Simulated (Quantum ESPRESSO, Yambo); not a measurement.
# Quasiparticle gap of NaHO (R3m) in Yambo, part 3 of 3

How does a plane-wave GW calculation on NaHO (R3m) run from the first input to the gap?

Quantum ESPRESSO 7.5 and Yambo 5.3.0; PBEsol and many-body steps on it, plane waves. Known limits of the many-body steps: not at the basis limit; coarse k mesh.

So far. Step 3 (Bands along the symmetry lines): The gap is 3.199 eV, as in the run before at this level. Step 4 (Empty states on the mesh, 4×4×4 mesh, 80 bands): On this mesh the gap is 3.199 eV.

### 6. Screening and self-energy, 4×4×4 mesh, 80 bands, screening to 129.3 eV

G0W0 replaces the xc potential by the self-energy, built once from these orbitals. Only a window of levels is corrected, while the sums run over the empty bands that the input names.

This step: G0W0 on PBEsol, plane waves, norm-conserving pseudopotentials.

File gw1.in:

```
HF_and_locXC
gw0
dyson
ppa
em1d
rim_cut
RandQpts= 1000000
RandGvec= 1 RL
EXXRLvcs= 76 Ry
VXCRLvcs= 304 Ry
Chimod= "HARTREE"
% BndsRnXp
 1 | 80 |
%
NGsBlkXp= 9.5 Ry
% LongDrXp
 1 | 1 | 1 |
%
% GbndRnge
 1 | 80 |
%
DysSolver= "n"
ExtendOut
PPAPntXp= 27.21138 eV
% QPkrange
 1 | 13 | 7 | 12 |
%
```

Run with:

```console
$ OMP_NUM_THREADS=1 mpirun -n 4 yambo -F gw1.in -J gw1 -C gw1 > gw1.log
```

Log:

```text
 Yambo, version 5.3.0

 [02] CORE Variables Setup
 =========================

  [... cell, symmetries and grids as in the set-up ...]

  [02.05] Energies & Occupations
  ==============================

  [X] === General ===
  [X] Electronic Temperature                        :  0.000000  0.000000 [eV K]
  [X] Bosonic    Temperature                        :  0.000000  0.000000 [eV K]
  [X] Finite Temperature mode                       : no
  [X] El. density                                   :  0.50063E+24 [cm-3]
  [X] Fermi Level                                   :  1.599385 [eV]

  [X] === Gaps and Widths ===
  [X] Conduction Band Min                           :  3.199071 [eV]
  [X] Valence Band Max                              :  0.000000 [eV]
  [X] Filled Bands                                  :   8
  [X] Empty Bands                                   :    9   80
  [X] Direct Gap                                    :  3.199071 [eV]
  [X] Direct Gap localized at k                     :  1
  [X] Indirect Gap                                  :  3.199071 [eV]
  [X] Indirect Gap between kpts                     :  1  1
  [X] Last valence band width                       :  0.865813 [eV]
  [X] 1st conduction band width                     :  4.942712 [eV]

 [03] Transferred momenta grid and indexing
 ==========================================

 IBZ Q-points                                      :  13
 BZ  Q-points                                      :   64

 K/Q-points units:
 rlu = crystal or reduced units; cc = cartesian coordinates; iku = interal k-units

 Q [ 1]         [rlu]:  0.000000  0.000000  0.000000
 Q [ 2]         [rlu]:  0.16057E-16  0.21796E-17  0.25000
 Q [ 3]         [rlu]:  0.54279E-16  0.82034E-16 -0.50000
 Q [ 4]         [rlu]:  0.23807E-16  0.25000      0.25000
 Q [ 5]         [rlu]:  0.62001E-16  0.25000      0.50000
 Q [ 6]         [rlu]:  0.38549E-18  0.25000     -0.25000
 Q [ 7]         [rlu]: -0.51985E-17 -0.50000     -0.50000
 Q [ 8]         [rlu]:  0.250000  0.250000  0.250000
 Q [ 9]         [rlu]:  0.250000  0.250000  0.500000
 Q [10]         [rlu]:  0.250000  0.250000 -0.250000
 Q [11]         [rlu]:  0.250000  0.500000  0.500000
 Q [12]         [rlu]:  0.250000 -0.500000 -0.250000
 Q [13]         [rlu]: -0.500000 -0.500000 -0.500000

 [04] Coloumb potential Random Integration (RIM)
 ===============================================

  [04.01] RIM initialization
  ==========================

  * Diagonal components only detected *

  8 x (sBL volume)        :  0.143765 [a.u.]
  sBZ random points       :  1000000
  Points outside the sBZ  :   7997469
  RL volume               :  1.150120 [a.u.]
  Integrated volume       :  1.150484 [a.u.]

  [04.02] RIM integrals
  =====================

  Gamma point sphere radius             :  0.095024 [a.u.]
  Points outside the sphere             :   799611
  [Int_sBZ(q=0) 1/q^2]*(Vol_sBZ)^(-1/3) =:  7.745857
                                 should be <:  7.795600

  Summary of Coulomb integrals for non-metallic bands |Q|[au] RIM/Bare

  Q [1] 0.100000E-4 0.993619 * Q [2] 0.274437 1.053915
  Q [8] 0.327190 1.091735 * Q [4] 0.333167 1.065752
  Q [6] 0.436191 1.022111 * Q [9] 0.503724 1.030490
  Q [10] 0.515343 1.017328 * Q [5] 0.545267 1.019721
  Q [3] 0.548874 1.015047 * Q [11] 0.600659 1.022604
  Q [13] 0.654380 1.020927 * Q [7] 0.666334 1.014398
  Q [12] 0.701089 1.009766

 [05] Dipoles
 ============

  [05.01] Setup: observables and procedures
  =========================================

 [06] Dynamic Dielectric Matrix (PPA)
 ====================================

 [WR./gw1//ndb.pp]---------------------------------------------------------------
  Brillouin Zone Q/K grids (IBZ/BZ)                :   13   64   13   64
  RL vectors                                       :  3057 [WF]
  Coulomb cutoff potential                         : none
  Electronic Temperature                           :  0.000000 [K]
  Bosonic    Temperature                           :  0.000000 [K]
  PPA    diel. fun.  energies                      : Perdew, Burke & Ernzerhof SOL(X)+Perdew, Burke & Ernzerhof SOL(C)
  wavefunctions                                    : Perdew, Burke & Ernzerhof SOL(X)+Perdew, Burke & Ernzerhof SOL(C)
  Global Gauge                                     : length
  X matrix size                                    :  125
  X band range                                     :    1   80
  X e/h energy range                               : -1.000000 -1.000000 [eV]
  X Time ordering                                  : R
  X Hxc Kernel                                     : HARTREE
  X Drude frequency                                :  0.000000  0.000000
  X poles                                          :  100.0000 [o/o]
  RL vectors in the sum                            :  3057
  [r,Vnl] included                                 : yes
  Field direction                                  :  0.577350E-5  0.577350E-5  0.577350E-5
  BZ energy Double Grid                            : no
  BZ energy DbGd points                            : 0
  BZ Q point size factor                           : -1.000000
  X Optical Averaged directions                    : none

 [07] Local Exchange-Correlation + Non-Local Fock
 ================================================

 [VXC] Plane waves :  19281
 [EXS] Plane waves :  2419

 QP @ state[ 1 ] K range:   1  13
 QP @ state[ 1 ] b range:   7  12

 [xc] Functional : Perdew, Burke & Ernzerhof SOL(X)+Perdew, Burke & Ernzerhof SOL(C)
 [xc] LIBXC used to calculate xc functional
  PP Number of Atomic Species                      :  3
  NLCC RL compoments                               :  19281
  PP Number of Atomic Species                      :  3
  NLCC RL compoments                               :  19281

 [xc] E_xc :  -10.60380 [Ha]
      E_xc :  -21.20761 [Ry]

  Local XC kind (lXC) : Perdew, Burke & Ernzerhof SOL(X)+Perdew, Burke & Ernzerhof SOL(C)
  Non-Local XC kind (nlXC) : Hartree-Fock

  Corrections @ K [1] :  [eV]
 <7|nlXC|7> = -24.82303 -0.59192E-17 <7|lXC|7> = -18.93239  0.23751E-21
 <8|nlXC|8> = -24.82303  0.32098E-17 <8|lXC|8> = -18.93239 -0.37763E-15
 <9|nlXC|9> = -5.647789 -0.41698E-19 <9|lXC|9> = -9.806748 -0.79942E-19
 <10|nlXC|10> = -2.330766 -0.30912E-18 <10|lXC|10> = -7.286940 -0.46903E-21
 <11|nlXC|11> = -2.330766 -0.15208E-17 <11|lXC|11> = -7.286939 -0.94408E-16
 <12|nlXC|12> = -4.585301 -0.12126E-17 <12|lXC|12> = -10.74798 -0.18881E-15

  Corrections @ K [2] :  [eV]
 <7|nlXC|7> = -22.87433  0.81631E-17 <7|lXC|7> = -17.05969  0.18881E-15
 <8|nlXC|8> = -24.72023  0.23501E-17 <8|lXC|8> = -18.79427 -0.94409E-16
 <9|nlXC|9> = -7.104271  0.11660E-17 <9|lXC|9> = -11.41857 -0.18882E-15
 <10|nlXC|10> = -4.588233  0.30879E-18 <10|lXC|10> = -9.796095  0.94409E-16
[...]
Corrections @ K [3] :  [eV]
[...]
Corrections @ K [4] :  [eV]
[...]
Corrections @ K [5] :  [eV]
[...]
[... 7 further k-points ...]
  Corrections @ K [13] :  [eV]
[...]
<8|nlXC|8> = -24.12836 -0.13407E-16 <8|lXC|8> = -18.04291 -0.29141E-23
 <9|nlXC|9> = -4.026686 -0.10971E-17 <9|lXC|9> = -8.527109 -0.23581E-16
 <10|nlXC|10> = -6.740974 -0.50524E-18 <10|lXC|10> = -12.83951 -0.11799E-16
 <11|nlXC|11> = -3.614560 -0.95431E-18 <11|lXC|11> = -8.891517  0.94409E-16
 <12|nlXC|12> = -3.614559 -0.79578E-18 <12|lXC|12> = -8.891514 -0.59007E-16

  [07.01] Hartree-Fock occupations report
  =======================================

  [Hartree-Fock] === General ===
  [Hartree-Fock] Electronic Temperature             :  0.000000  0.000000 [eV K]
  [Hartree-Fock] Bosonic    Temperature             :  0.000000  0.000000 [eV K]
  [Hartree-Fock] Finite Temperature mode            : no
  [Hartree-Fock] El. density                        :  0.50063E+24 [cm-3]
  [Hartree-Fock] Fermi Level                        :  1.599385 [eV]

  [Hartree-Fock] === Gaps and Widths ===
  [Hartree-Fock] Conduction Band Min                :  7.358030 [eV]
  [Hartree-Fock] Valence Band Max                   : -5.890632 [eV]
  [Hartree-Fock] Filled Bands                       :   8
  [Hartree-Fock] Empty Bands                        :    9   80
  [Hartree-Fock] Direct Gap                         :  13.24866 [eV]
  [Hartree-Fock] Direct Gap localized at k          :  1
  [Hartree-Fock] Indirect Gap                       :  13.24866 [eV]
  [Hartree-Fock] Indirect Gap between kpts          :  1  1
  [Hartree-Fock] Last valence band width            :  1.045511 [eV]
  [Hartree-Fock] 1st conduction band width          :  6.028895 [eV]

 [08] Dyson equation: Newton solver
 ==================================

  [08.01] G0W0 (W PPA)
  ====================

  [  GW  ] Bands range     :    1   80
  [GW/PPA] G damping       :  0.100000 [eV]

  QP @ state[ 1 ] K range:   1  13
  QP @ state[ 1 ] b range:   7  12

   Sc/G bands                                       :    1   80
   Sc/G damping                                     :  0.100000 ev
   Sc bands terminator                              : no
   Sx RL components                                 :  2419

   QP @ state[ 1 ] K range                          :   1  13
   QP @ state[ 1 ] b range                          :   7  12
   GF energies kind                                 : Perdew, Burke & Ernzerhof SOL(X)+Perdew, Burke & Ernzerhof SOL(C)
   GF WF`s kind                                     : Perdew, Burke & Ernzerhof SOL(X)+Perdew, Burke & Ernzerhof SOL(C)
   Xs energies kind                                 : Perdew, Burke & Ernzerhof SOL(X)+Perdew, Burke & Ernzerhof SOL(C)
   Xs WF`s kind                                     : Perdew, Burke & Ernzerhof SOL(X)+Perdew, Burke & Ernzerhof SOL(C)

 [11] Game Over & Game summary
```

Numbers from this step:

- G0W0 gap on the mesh: 5.921 eV
- starting gap on the mesh: 3.199 eV
- k of the valence top: 0, 0, 0
- k of the conduction bottom: 0, 0, 0
- least direct G0W0 gap on the computed points: 5.921 eV
- Z at the valence top: 0.7929
- Z at the conduction bottom: 0.8672

The gap on the mesh goes from 3.20 eV to 5.92 eV, a correction of +2.72 eV.

Limits: finite bands, cutoff and mesh; coarse k mesh. v1 is the top filled band, c1 the lowest empty one. Levels before and after the correction, in eV, zero at the valence-band top of each column:

|  | conduction bottom | valence top |
| --- | --- | --- |
| Kohn-Sham | 3.20 | 0.00 |
| G0W0 | 5.92 | 0.00 |

|  | level | energy (eV) |
| --- | --- | --- |
| Kohn-Sham | Γ v2-v1 | 0.000 |
| Kohn-Sham | Γ c1 | 3.199 |
| Kohn-Sham | Γ c2-c3 | 13.026 |
| Kohn-Sham | Γ c4 | 13.267 |
| G0W0 | Γ v2-v1 | 0.000 |
| G0W0 | Γ c1 | 5.921 |
| G0W0 | Γ c2-c3 | 15.884 |
| G0W0 | Γ c4 | 16.620 |

### 7. Where the time went

Times are wall times on the hardware named with each run, good to a factor of about two.

| step | time | memory (GiB) |
| --- | --- | --- |
| ground state | 4.5 s | 0.22 |
| bands along the symmetry lines | 2.6 s | 0.19 |
| empty states on the mesh | 5.2 s | 0.23 |

### 8. Outcome

| Quantity | Value |
| --- | --- |
| PBEsol gap | 3.20 eV, direct |
| G0W0 gap on the mesh | 5.92 eV |
| GW settings | 4×4×4 mesh, 80 bands, screening to 129.3 eV, Godby-Needs plasmon pole |
| known limits | not at the basis limit; coarse k mesh |

What this shows: G0W0 moves the gap on the mesh from 3.20 eV to 5.92 eV (+2.72 eV), with Z of 0.79 and 0.87 at the edges. The dearest step here is «screening and self-energy». Bands and cutoff are finite, so the gap is not at the basis limit. The miss can reach some tenths of an eV and take either sign; the mesh is an error of its own. The 4×4×4 mesh is coarse for this cell, which bears on the long-range parts of exchange and screening.

[Paths, hosts, dates, memory and timing lines, banners, echoed tables and standing remarks are left out of the program output.]

[Logs are printed without paths, hosts, clocks, repeated set-up lines and the standing remarks that a program may print on its own settings, such as how far it seeks lower states.]

[Runs of the session that timed out or met a known fault of the program may be left out.]

[Hosts, paths, dates, database ids (printed as entryN), source tags and the programs' standing remarks are cut or masked in the printed files.]
